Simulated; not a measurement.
# BAs (F-43m): energy less the reference against strain, fitted and tested on a withheld row

System: BAs (F-43m), 1 B and 1 As in the cell. From the study “BAs (F-43m): modes against uniaxial strain along [110]”.

Method: DFT PBE, scalar-relativistic, plane waves, PAW; PAW set soft_1. Settings shared by all rows: cutoff 420 eV. Only the zone centre was solved, so an instability at another wavevector cannot show here.

Stress is positive in compression; energies are extrapolated to zero smearing, and E0 is that at rest; the edges not held and the atoms are relaxed in each cell.

Results; the value marked ? is withheld:

```csv
strain (%),energy less the reference (meV/atom)
-4,22.36
-3,?
-2,5.36
-1,1.31
0,0.00
1,1.26
2,4.90
3,10.79
4,18.75
```

Q: Fit the rows given and predict the energy less the reference at strain = -3 %.

**Law.** Counted from rest, the energy starts with the square of the strain, and a cubic term holds the first anharmonic part. In symbols, E = c2 x² + c3 x³, x in %, with energy less the reference in meV/atom.

**Fit.** Least squares on 7 rows gives c2 = 1.2844 and c3 = -0.028235.

| strain (%) | computed | fit | computed − fit |
| --- | --- | --- | --- |
| -4 | 22.36 | 22.357 | 0.003 |
| -2 | 5.36 | 5.363 | -0.003 |
| -1 | 1.31 | 1.313 | -0.003 |
| 1 | 1.26 | 1.256 | 0.004 |
| 2 | 4.90 | 4.912 | -0.012 |
| 3 | 10.79 | 10.797 | -0.007 |
| 4 | 18.75 | 18.743 | 0.007 |

The cubic term is negative, so stretching costs less than compression of the same size.

**Prediction.** At strain = -3 % the law predicts 12.322 meV/atom. The computed value is 12.31 meV/atom, 0.012 below the prediction. The row lies between fitted rows, so this is an interpolation. The miss is 1.9 times the rms residual of the fit, 0.006.

Measured cost of this study's runs, whether or not they are used above (PBE, BAs, 2 atoms, cutoff 420 eV), all on 4 threads of Arm Neoverse V2, shared host:

| run | k-mesh | runs | wall time |
| --- | --- | --- | --- |
| cell relaxation | 10×10×10 | 1 | 2.1 s |
| cell relaxation | 12×12×12 | 9 | 2.5 to 12 s each |
| DFPT phonons | 12×12×12 | 9 | 15 to 19 s each |

[Logs are printed without paths, hosts, clocks, repeated set-up lines and the standing remarks that a program may print on its own settings, such as how far it seeks lower states.]

[Hosts, paths, dates, database ids (printed as entryN), source tags and the programs' standing remarks are cut or masked in the printed files.]
